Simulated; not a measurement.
# Angle-resolved view of monolayer FeSi2Se4, part 3 of 4

Wanted: the bands by layer, the work function or ionisation potential, and valence spectra of monolayer FeSi2Se4.

DFT, PBE, plane-wave PAW, default files, scalar-relativistic (the session's first sound run).

So far, work function, upper face (eV): step 3 (relaxing the atoms) 4.74.

### Step 4. Layer-resolved bands, DOS and potential (continued)

Simulated valence spectra by photon energy, shown to 13 eV, since a deeper line would dwarf them at some energies; the 100 % can be that line's tail at the edge; this run's widths, added to any smearing of the DOS itself: Gaussian 0.2 eV, Lorentzian 0.1 eV plus 0.03 an eV of depth. The intensity by binding energy, zero at the Fermi level; values in % of the maximum within 13 eV:

| binding energy (eV) | 21.2 eV | 60 eV | 100 eV | 1486.7 eV | 8047.8 eV |
| --- | --- | --- | --- | --- | --- |
| -1.0 | 0.863 | 1.28 | 1.27 | 1.05 | 0.516 |
| -0.5 | 1.46 | 2.83 | 2.84 | 1.80 | 0.774 |
| 0.0 | 12.7 | 52.6 | 53.8 | 18.1 | 5.03 |
| 0.5 | 20.0 | 43.0 | 43.6 | 24.1 | 8.92 |
| 1.0 | 29.9 | 23.1 | 22.6 | 29.8 | 12.6 |
| 1.5 | 44.3 | 32.8 | 31.9 | 44.4 | 18.8 |
| 2.0 | 78.0 | 98.5 | 98.4 | 83.0 | 32.6 |
| 2.5 | 99.2 | 77.7 | 76.2 | 99.3 | 42.3 |
| 3.0 | 79.3 | 90.3 | 89.5 | 84.9 | 36.5 |
| 3.5 | 83.5 | 90.6 | 88.9 | 89.5 | 40.1 |
| 4.0 | 72.6 | 80.6 | 78.7 | 77.8 | 34.1 |
| 4.5 | 57.9 | 41.6 | 38.2 | 61.0 | 29.9 |
| 5.0 | 48.5 | 27.0 | 23.6 | 51.4 | 26.8 |
| 5.5 | 46.0 | 24.9 | 21.3 | 49.2 | 26.4 |
| 6.0 | 12.9 | 7.98 | 6.85 | 14.8 | 8.48 |
| 6.5 | 9.01 | 7.52 | 6.17 | 14.5 | 10.5 |
| 7.0 | 13.5 | 10.7 | 8.45 | 22.7 | 16.5 |
| 7.5 | 8.75 | 7.68 | 5.97 | 15.2 | 11.0 |
| 8.0 | 8.99 | 8.90 | 6.81 | 16.6 | 12.0 |
| 8.5 | 7.87 | 13.1 | 9.99 | 22.8 | 20.4 |
| 9.0 | 7.48 | 13.2 | 10.0 | 22.9 | 20.2 |
| 9.5 | 5.53 | 9.17 | 6.93 | 16.0 | 13.5 |
| 10.0 | 1.67 | 2.97 | 2.32 | 5.33 | 5.00 |
| 10.5 | 0.711 | 1.69 | 1.37 | 3.24 | 3.63 |
| 11.0 | 0.466 | 1.67 | 1.39 | 3.39 | 4.25 |
| 11.5 | - | 2.14 | 1.80 | 4.57 | 6.12 |
| 12.0 | - | 3.49 | 2.95 | 7.74 | 10.8 |
| 12.5 | - | 8.32 | 7.06 | 19.0 | 27.2 |

Maxima picked by a test of local sharpness, so broad peaks and shoulders can be missing; peaks within 0.45 eV of a curve's cut are left out. Valence peaks, by row:

| photon energy (eV) | binding energy (eV) | height (% of the maximum within 13 eV) | main shell | its share (%) |
| --- | --- | --- | --- | --- |
| 21.2 | 8.75 | 8.286 | Se 4p | 88.77 |
| 21.2 | 8 | 9.051 | Se 4p | 93.48 |
| 21.2 | 6.95 | 13.62 | Se 4p | 95.35 |
| 21.2 | 5.2 | 52.01 | Se 4p | 96.7 |
| 21.2 | 3.45 | 84.2 | Se 4p | 93.1 |
| 21.2 | 2.5 | 100 | Se 4p | 95.33 |
| 21.2 | 0.3 | 27 | Se 4p | 78.67 |
| 60 | 13.35 | 50.72 | Se 4s | 83.15 |
| 60 | 8.75 | 14.71 | Si 3s | 50.74 |
| 60 | 6.95 | 10.79 | Si 3s | 41.48 |
| 60 | 5.2 | 27.89 | Si 3p | 35.56 |
| 60 | 3.8 | 92.79 | Fe 3d | 78.44 |
| 60 | 3.2 | 98.42 | Fe 3d | 81.35 |
| 60 | 2 | 100 | Fe 3d | 85.09 |
| 60 | 0.2 | 93.74 | Fe 3d | 95.18 |
| 100 | 13.35 | 42.98 | Se 4s | 84.19 |
| 100 | 8.75 | 11.21 | Si 3s | 45.89 |
| 100 | 6.95 | 8.544 | Si 3s | 36.12 |
| 100 | 5.2 | 24.04 | Fe 3d | 33.33 |
| 100 | 3.8 | 91.24 | Fe 3d | 82.33 |
| 100 | 3.2 | 97.5 | Fe 3d | 84.75 |
| 100 | 2 | 100 | Fe 3d | 87.81 |
| 100 | 0.2 | 95.79 | Fe 3d | 96.14 |
| 1487 | 13.3 | 117.1 | Se 4s | 95.19 |
| 1487 | 8.75 | 25.48 | Se 4s | 36.51 |
| 1487 | 6.95 | 22.83 | Se 4p | 50.49 |
| 1487 | 5.2 | 55.27 | Se 4p | 80.61 |
| 1487 | 3.45 | 90.37 | Se 4p | 76.63 |
| 1487 | 2.5 | 100 | Se 4p | 84.48 |
| 1487 | 0.25 | 36.2 | Se 4p | 51.65 |
| 8048 | 13.3 | 169.8 | Se 4s | 98.17 |
| 8048 | 8.75 | 22.9 | Se 4s | 60.47 |
| 8048 | 6.95 | 16.67 | Se 4s | 47.39 |
| 8048 | 5.25 | 29.23 | Se 4p | 65.95 |
| 8048 | 3.45 | 40.56 | Se 4p | 74.14 |
| 8048 | 2.5 | 42.66 | Se 4p | 86.08 |
| 8048 | 0.3 | 11.47 | Se 4p | 73.21 |

From the Fermi level. Planar mean, electrostatic potential against z:

| z (Å) | planar mean, electrostatic potential (eV) |
| --- | --- |
| 0.0 | 4.75 |
| 0.5 | 4.75 |
| 1.0 | 4.75 |
| 1.5 | 4.75 |
| 2.0 | 4.75 |
| 2.5 | 4.75 |
| 3.0 | 4.75 |
| 3.5 | 4.75 |
| 4.0 | 4.75 |
| 4.5 | 4.74 |
| 5.0 | 4.73 |
| 5.5 | 4.66 |
| 6.0 | 4.37 |
| 6.5 | 3.09 |
| 7.0 | -1.10 |
| 7.5 | -4.81 |
| 8.0 | -7.92 |
| 8.5 | -6.38 |
| 9.0 | -3.52 |
| 9.5 | -3.35 |
| 10.0 | -3.79 |
| 10.5 | -7.09 |
| 11.0 | -7.49 |
| 11.5 | -4.26 |
| 12.0 | -0.239 |
| 12.5 | 3.46 |
| 13.0 | 4.46 |
| 13.5 | 4.68 |
| 14.0 | 4.73 |
| 14.5 | 4.75 |
| 15.0 | 4.75 |
| 15.5 | 4.75 |
| 16.0 | 4.75 |
| 16.5 | 4.75 |
| 17.0 | 4.75 |
| 17.5 | 4.75 |
| 18.0 | 4.75 |
| 18.5 | 4.75 |

The intensity has structure finer than the step of the table below, so its rows give means over 1 eV, whole bins alone (the curve runs from -16.9 to 1.43 eV). Peaks (eV: height): Se K-beta valence -3.0: 100.0; Se K-beta valence, E along x -3.7: 88.7; Se K-beta valence, E along y -4.1: 90.3; Se K-beta valence, E along z -2.6: 139; Se L3-N1 -13.5: 99.9.

Shapes are the site's partial DOS without matrix elements, which overweights lines from ligand s bands. The intensity by emission energy less the core level's binding energy, zero at the Fermi level; means over each step; 7 of 11 lines; values in % of the unpolarised maximum:

| emission energy less the core level's binding energy (eV) | Se K-beta valence | Se K-beta valence, E along x | Se K-beta valence, E along y | Se K-beta valence, E along z | Se L3-N1 | Si K-beta | Si K-beta, E along x |
| --- | --- | --- | --- | --- | --- | --- | --- |
| -16 | 2.40 | 2.37 | 2.71 | 2.13 | 15.2 | 3.26 | 3.85 |
| -15 | 3.22 | 3.19 | 3.74 | 2.71 | 42.4 | 11.6 | 14.9 |
| -14 | 4.02 | 4.10 | 4.67 | 3.28 | 84.2 | 32.0 | 39.6 |
| -13 | 4.55 | 4.77 | 5.17 | 3.70 | 78.9 | 29.8 | 22.5 |
| -12 | 5.29 | 5.78 | 5.89 | 4.21 | 27.1 | 7.23 | 5.36 |
| -11 | 7.07 | 8.13 | 7.86 | 5.22 | 11.2 | 3.87 | 2.76 |
| -10 | 10.6 | 12.8 | 12.1 | 7.03 | 8.41 | 6.34 | 2.63 |
| -9 | 15.9 | 19.0 | 18.8 | 9.94 | 10.5 | 15.7 | 3.68 |
| -8 | 22.3 | 25.5 | 27.4 | 13.9 | 8.49 | 16.9 | 5.34 |
| -7 | 31.6 | 33.2 | 40.5 | 21.2 | 7.05 | 16.6 | 10.8 |
| -6 | 48.7 | 50.3 | 59.2 | 36.5 | 5.89 | 47.4 | 54.8 |
| -5 | 72.1 | 73.5 | 80.8 | 62.0 | 6.50 | 96.2 | 99.3 |
| -4 | 91.4 | 86.9 | 89.4 | 97.9 | 6.72 | 89.0 | 98.8 |
| -3 | 99.1 | 84.8 | 81.0 | 132 | 5.84 | 54.2 | 60.2 |
| -2 | 86.6 | 71.2 | 60.3 | 128 | 3.48 | 35.2 | 17.0 |
| -1 | 58.5 | 51.2 | 37.5 | 86.8 | 2.00 | 15.7 | 8.09 |
| 0 | 33.8 | 30.8 | 21.5 | 48.8 | 1.35 | 7.44 | 5.77 |

Sums over each group's atoms; left-over states aren't shared out by site. Site centres, by row:

| group | element | shell | occupied states | centre of occupied part (eV) | centre up to the window's top (eV) |
| --- | --- | --- | --- | --- | --- |
| layer 1 | Se | 4s | 3.625 | -12.52 | -11.64 |
| layer 1 | Se | 4p | 8.927 | -3.656 | -2.561 |
| layer 2 | Si | 3s | 1.221 | -9.25 | -5.462 |
| layer 2 | Si | 3p | 2.374 | -6.18 | -2.29 |
| layer 3 | Fe | 4s | 0.5848 | -6.792 | -2.138 |
| layer 3 | Fe | 3d | 6.562 | -2.565 | -1.392 |
| inner group | Si | 3s | 1.221 | -9.25 | -5.462 |
| inner group | Si | 3p | 2.374 | -6.18 | -2.29 |
| other layers | Se | 4s | 3.625 | -12.52 | -11.64 |
| other layers | Se | 4p | 8.927 | -3.656 | -2.561 |

Window up to 4.0 eV. Shell moments, by row:

| element | shell | occupied states an atom | centre of occupied part (eV) | rms width of occupied part (eV) | centre up to the window's top (eV) | rms width up to the window's top (eV) |
| --- | --- | --- | --- | --- | --- | --- |
| Se | 4s | 1.813 | -12.52 | 2.97 | -11.64 | 4.548 |
| Se | 4p | 4.463 | -3.656 | 2.073 | -2.561 | 3.014 |
| Si | 3s | 1.221 | -9.25 | 3.499 | -5.462 | 6.195 |
| Si | 3p | 2.374 | -6.18 | 3.881 | -2.29 | 5.296 |
| Fe | 4s | 0.5848 | -6.792 | 4.203 | -2.138 | 5.883 |
| Fe | 4p* | 0.5116 | -3.204 | 2.066 | 1.916 | 2.723 |
| Fe | 3d | 6.562 | -2.565 | 1.658 | -1.392 | 2.178 |

Shapes are the site's partial DOS without matrix elements, which overweights lines from ligand s bands. Emission peaks, by row:

| line | energy (eV) | height (%) |
| --- | --- | --- |
| Se K-beta valence | -3 | 100 |
| Se K-beta valence, E along x | -3.65 | 88.75 |
| Se K-beta valence, E along y | -4.05 | 90.28 |
| Se K-beta valence, E along z | -2.55 | 139.1 |
| Se L3-N1 | -13.45 | 100 |
| Se L3-N1 | -8.8 | 11.02 |
| Si K-beta | -13.45 | 41.94 |
| Si K-beta | -8.55 | 19.31 |
| Si K-beta | -5.2 | 98.33 |
| Si K-beta | -4.4 | 100 |
| Si K-beta, E along x | -13.75 | 45.2 |
| Si K-beta, E along x | -5.35 | 115 |
| Si K-beta, E along x | -3.7 | 104.9 |
| Si K-beta, E along x | -0.2 | 7.696 |
| Si K-beta, E along y | -13.3 | 81.45 |
| Si K-beta, E along y | -9.4 | 9.66 |
| Si K-beta, E along y | -7.9 | 12.18 |
| Si K-beta, E along y | -4.75 | 101.4 |
| Si K-beta, E along y | -0.35 | 6.345 |
| Si K-beta, E along z | -14.25 | 17.32 |
| Si K-beta, E along z | -8.6 | 45.47 |
| Si K-beta, E along z | -4.4 | 113.4 |
| Si K-beta, E along z | -2 | 73.89 |
| Si L2,3 | -14.5 | 52.22 |
| Si L2,3 | -8.85 | 100 |
| Si L2,3 | -7 | 59.64 |
| Si L2,3 | -5.2 | 10.28 |
| Si L2,3 | -4.45 | 11.34 |
| Si L2,3 | -1.95 | 11.51 |
| Si L2,3 | -0.3 | 6.992 |
| Fe L-alpha | -3.2 | 100 |
| Fe L-alpha | -2.1 | 95.57 |
| Fe L-alpha | -0.2 | 80.43 |

The spectra weight each projected shell by its atomic cross section (Dirac–Hartree–Slater) and angular factor, for linear light with the analyser at 30° from the polarisation. Broadening, on top of any smearing of the DOS itself: a Gaussian of 0.2 eV and a Lorentzian of 0.1 eV plus 0.03 times the binding energy (full widths), Fermi edge at 77 K. Each atom is damped by exp[−depth/(λ cos θ)], θ = 75° from the normal, λ from the universal curve. Curves are cut 10 eV under the photon energy, above any shell that the free atom's threshold puts out of reach, or at the lower edge of the window: 11.2 eV at 21.2 eV, 16.9 eV at 60 eV, 16.9 eV at 100 eV, 16.9 eV at 1486.7 eV and 16.9 eV at 8047.8 eV. A star in tables and legends marks shells that hold the states left over by the projection (1.2 % of the filled ones), a stand-in for orbitals that the files don't project on. Dipole terms alone, which is rough above 3 keV; no background, satellites or final-state effects.

How the area divides among the shells (%):

| shell | 21.2 eV | 60 eV | 100 eV | 1486.7 eV | 8047.8 eV |
| --- | --- | --- | --- | --- | --- |
| Se 4s | 0.0 | 18.5 | 16.8 | 35.2 | 66.2 |
| Se 4p | 93.4 | 10.4 | 9.2 | 49.4 | 27.2 |
| Si 3s | 0.6 | 6.2 | 4.6 | 5.7 | 4.7 |
| Si 3p | 0.9 | 8.8 | 7.3 | 1.3 | 0.2 |
| Fe 3d | 5.0 | 55.8 | 61.8 | 7.5 | 0.4 |

Regions along c: top from 10.7 to 15.4 Å, middle from 8.8 to 10.1 Å. The top region's edge passes close to a layer, so the weights are only a guide.

The largest force component on a free atom is 0.118 eV/Å. The relaxation held a dispersion term that this run leaves out, so the two needn't agree; the term doesn't enter the levels. At the Fermi level the DOS is 2.85 states/eV a cell, and on the broadened curves Fe 3d holds 76 % of the total there.

### Step 5. With LDA

This step: DFT, LDA, plane-wave PAW, default files, scalar-relativistic.

The run is repeated with LDA on the same cell, to see how much the levels hang on the functional.

Contents of input.yaml:

```yaml
crystal:
  lattice:
    - [3.604769443, 0.0, 0.0]
    - [0.007115915, 6.513406511, 0.0]
    - [0.0, 0.0, 18.9087076494]
  atoms:
    - { symbol: Se, position: [0.4802903878, 0.1215698113, 0.6027804597] }
    - { symbol: Se, position: [0.9805852459, 0.5880324565, 0.5853737483] }
    - { symbol: Si, position: [0.9799673766, 0.9262281251, 0.5600119876] }
    - { symbol: Fe, position: [0.480812018, 0.452165614, 0.5], spin: 3.0 }
    - { symbol: Si, position: [0.9816566594, 0.9781031029, 0.4399880124] }
    - { symbol: Se, position: [0.9810387901, 0.3162987715, 0.4146262517] }
    - { symbol: Se, position: [0.4813336482, 0.7827614167, 0.3972195403] }
magnetization:
  spin_polarized: true
kpoints:
  mp_grid: { grid: [10, 6, 1] }
scf:
  occupations: { method: fermi_dirac, width: 0.05 }
  n_extra_bands: 11
hamiltonian:
  xc: lda
  pseudopotentials: { kind: paw }
output:
  forces: true
  write_potential: true
  volumetric_format: []
  eigenstates:
    kpoints:
      - [0.5, 0.0, 0.0]
      - [0.46875, 0.0, 0.0]
      - [0.4375, 0.0, 0.0]
      - [0.40625, 0.0, 0.0]
      - [0.375, 0.0, 0.0]
      - [0.34375, 0.0, 0.0]
      # [... 40 more points ...]
      - [0.5, 0.125, 0.0]
      - [0.5, 0.0625, 0.0]
    e_range: [-8.0, 4.0]
    unfold:
      supercell_matrix: [[1, 0, 0], [0, 1, 0], [0, 0, 1]]
      layers:
        axis: 3
        edges: [0.185677, 0.433744, 0.463475, 0.536525, 0.566256, 0.814323]
```

The run is started by

```sh
> dft run input.yaml --threads 8 --pin off --max-ram 20480MiB --backend cpu --events-out ev --progress --plain --runs-dir out
```

Numbers of over 12 decimals in the logs are rounded to 6 here.

The program printed:

```text
[...]
Crystal: 7 atoms, lattice volume = 443.964 Å³
Basis set: ecut = 420 eV, 8623 PW (Γ)
Bands: 55, of which v1, the nominal top of the filled ones, is band 44 counted from 1 (43 counted from 0)
Symmetry: 2 space group operations
[...]
k-points: 32 of 60
[...]
Starting moments: Σ|m| = 3 μB on 1 of 7 sites
[...]
SCF iter  14: F=-27171.261969 eV  HF=-27171.261969 eV  |F-HF|=1.38e-10  |Δ(HF+E_count)|=  1.16e-10  Δρ=1.97e-7 (↑1.94e-7 ↓1.97e-7)  dr2=1.77e-10  dr2_m=8.45e-11  M=3.666 μB ∫|m|=3.723 μB  ethr=1.34e-11  ⟨swp⟩=6.1  Hψ=18265  notcnv=0
SCF 1 converged in 14 iterations: F = -27171.261969 eV  dr2 = 1.77e-10
[...]
SCF converged after 14 iterations
an eigenvalue changed by more than its tolerance at an iteration that met the thresholds in force, so the SCF went on 1 time: the last check found none over its tolerance
Magnetization: 3.6656 μB (45.8328 up, 42.1672 down)
Absolute magnetization: 3.7103 μB (∫|ρ↑−ρ↓|, with the PAW one-centre terms)
[...]
Per-site moments (μB) at R_I (Å): [(0.037182, 0.968473), (0.050980, 0.929941), (0.00212734, 0.929941), (3.168912, 1.062713), (0.00212734, 0.929941), (0.050980, 0.929941), (0.037182, 0.968473)]
Free energy (F): -27171.261969 eV
[...]
Internal energy: -27171.214350 eV  (E = F + TS)
E sigma→0 (E₀):  -27171.238160 eV
Entropy (-TS):   -0.047619 eV (-6.803 meV/atom)
Fermi energy:    -0.395839 eV
[...]
--- Forces (eV/Å), atoms counted from 1 ---
  atom   1  Se    -0.01214343    -0.01405110    -0.25804646
  atom   2  Se     0.00073731    -0.07081444    -0.43681207
  atom   3  Si     0.01764218    -0.01368182     0.03692615
  atom   4  Fe     0.00000000     0.00000000     0.00000000
  atom   5  Si    -0.01764218     0.01368182    -0.03692615
  atom   6  Se    -0.00073731     0.07081444     0.43681207
  atom   7  Se     0.01214343     0.01405110     0.25804646
  max |Σ_I F_I| component: 6.94e-18 eV/Å
--- Band table (eV; the first three rows and the last of 64) ---
  k-point 0 ↑: bands = [... 40 lower, -2.6106, -2.3229, -2.2548, -1.3655, -1.1426, -0.0181, 0.2831, 0.6591, ... 7 higher]
  k-point 1 ↑: bands = [... 40 lower, -2.8063, -2.6179, -2.1097, -1.4497, -1.3336, -0.0589, 0.4877, 0.7826, ... 7 higher]
  k-point 2 ↑: bands = [... 40 lower, -2.7605, -2.5598, -1.8052, -1.7065, -1.6219, -0.1284, 0.6117, 0.9194, ... 7 higher]
  k-point 31 ↓: bands = [... 40 lower, -2.5816, -0.8349, -0.6730, 0.0997, 0.4095, 0.7978, 1.0102, 1.4334, ... 7 higher]
```

The job ended after 50 s (8 threads of Arm Neoverse V2, shared host; peak memory 1.9 GiB; 6 min of CPU time).

This step gave:

| Property | Result |
| --- | --- |
| free energy | -27171.2620 eV |
| energy at zero smearing | -27171.2382 eV |
| smearing term TS | 0.04762 eV |
| Fermi energy | -0.3958 eV |
| magnetization | 3.666 μB |
| absolute magnetization | 3.710 μB |
| site moments | 0.03718, 0.05098, 0.002127, 3.169, 0.002127, 0.05098, 0.03718 μB |
| work function, upper face | 5.013 eV |
| work function, lower face | 5.013 eV |

[end of part 3 of 4]

[Logs are printed without paths, hosts, clocks, repeated set-up lines and the standing remarks that a program may print on its own settings, such as how far it seeks lower states.]

[Hosts, paths, dates, database ids (printed as entryN), source tags and the programs' standing remarks are cut or masked in the printed files.]

[Maps of the electrostatic potential energy from the program leave out the sawtooth potential of an applied field or a dipole correction, so their vacuum need not be flat; work functions include it.]
